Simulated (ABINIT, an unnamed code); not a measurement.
CaAlSiH (P3m1), treated twice.

```xyz
4
Lattice="4.1433 0.0000 0.0000 -2.0716 3.5882 0.0000 0.0000 0.0000 4.6982" Properties=species:S:1:pos:R:3 pbc="T T T"
Ca    0.0000    0.0000    4.6979
Al    2.0716    1.1961    2.1476
Si    0.0000    2.3921    2.6587
H     2.0716    1.1961    0.3936
```

The cell and positions are those that the Materials Project relaxed with its own functionals (PBE, PBE+U or r2SCAN), kept fixed.

The first (ABINIT, G0W0 on PBEsol, norm-conserving files, 3×3×4 mesh, 55 bands, screening to 114.3 eV, Godby-Needs plasmon pole) moved the gap on the mesh from 0.57 eV to 1.20 eV.

Q: What gap does the second give (unnamed code, G0W0 on PBEsol, norm-conserving files, 3×3×4 mesh, 55 bands, screening to 114.29 eV, contour deformation)?

1.16 eV, that is −0.04 eV from the first. These two treatments agree here; that need not hold for other pole counts or grids.

In the G0W0 run levels were corrected at 3 k points alone, so a gap called «on the mesh» is the least over those, and an edge elsewhere would be missed.

A denser mesh or path gives a starting gap of 0.29 eV: the GW mesh misses a band edge, so its gaps are not the fundamental one.

Measured cost of this study's runs, whether or not they are used above (PBEsol, CaAlSiH, 4 atoms), on shared hosts:

| program | run | k-mesh | cutoff | bands | empty bands | screening cutoff | frequencies | hardware | wall time |
| --- | --- | --- | --- | --- | --- | --- | --- | --- | --- |
| unnamed code | G0W0 | 3×3×4 | 870.8 eV | – | 46 | 114.3 eV | contour deformation | 4 threads of Intel Xeon Platinum 8259CL at 2.50GHz (Skylake/Cascade Lake) | 5 s |

Each time is that of one step. Some steps read the files of earlier runs, which need not all be listed here.

[Paths, hosts, dates, memory and timing lines, banners, echoed tables and standing remarks are left out of the program output.]

[Logs are printed without paths, hosts, clocks, repeated set-up lines and the standing remarks that a program may print on its own settings, such as how far it seeks lower states.]

[Runs of the session that timed out or met a known fault of the program may be left out.]

[Hosts, paths, dates, database ids (printed as entryN), source tags and the programs' standing remarks are cut or masked in the printed files.]

[G0W0 gaps are taken among the corrected bands and points alone; a level outside them can change the order at an edge.]

[Where the unnamed code stands beside ABINIT at settings called matched, ABINIT's density can come from a denser mesh and the files from another edition; pairs whose starting gaps differed by over 0.03 eV were left out, so agreement reads better than it is.]
